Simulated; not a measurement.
SiO2 (Quartz), computed twice by G0W0.

```
Si O
1.0
     4.91580    0.00000    0.00000
    -2.45790    4.25721    0.00000
     0.00000    0.00000    5.40910
Si O
3 6
Direct
  0.53030 0.00000 0.33333
  0.00000 0.53030 0.66667
  0.46970 0.46970 0.00000
  0.14620 0.41420 0.88100
  0.58580 0.73200 0.21433
  0.26800 0.85380 0.54767
  0.41420 0.14620 0.11900
  0.73200 0.58580 0.78567
  0.85380 0.26800 0.45233
```

The cell and positions come from the Crystallography Open Database and are kept as given unless a step says otherwise.

The first (start PBE, 6×6×2 mesh, 1335 empty bands, screening to 100 eV, PAW set soft_1 files; 1 × NVIDIA H100 80GB HBM3 (shared by 3 runs) with 4 threads of AMD EPYC 7R13 (Zen 3), shared host) gave, on its mesh: starting gap 6.00 eV, G0W0 gap 8.81 eV, RPA ε∞ (mean) 2.36, 1.7 min.

The second changes mesh from 6×6×2 to 6×6×4 and empty bands from 1335 to 257. What does it give?

It gave: starting gap 6.00 eV, G0W0 gap 8.78 eV, RPA ε∞ (mean) 2.36, 29 s. The G0W0 gap moves by −0.03 eV, −0.0001 eV from the start and −0.03 eV from the correction. Σc changes by +0.15 eV at the valence top and +0.13 eV at the conduction bottom, and Σx − Vxc between them by −0.01 eV.

Limits: not at the basis limit; coarse k mesh.

[Paths, hosts, dates, memory and timing lines, banners, echoed tables and standing remarks are left out of the program output.]

[Logs are printed without paths, hosts, clocks, repeated set-up lines and the standing remarks that a program may print on its own settings, such as how far it seeks lower states.]

[Runs of the session that timed out or met a known fault of the program may be left out.]

[Cells called generated may have been cut or substituted from an entry of the Crystallography Open Database or the Materials Project.]

[Hosts, paths, dates, database ids (printed as entryN), source tags and the programs' standing remarks are cut or masked in the printed files.]
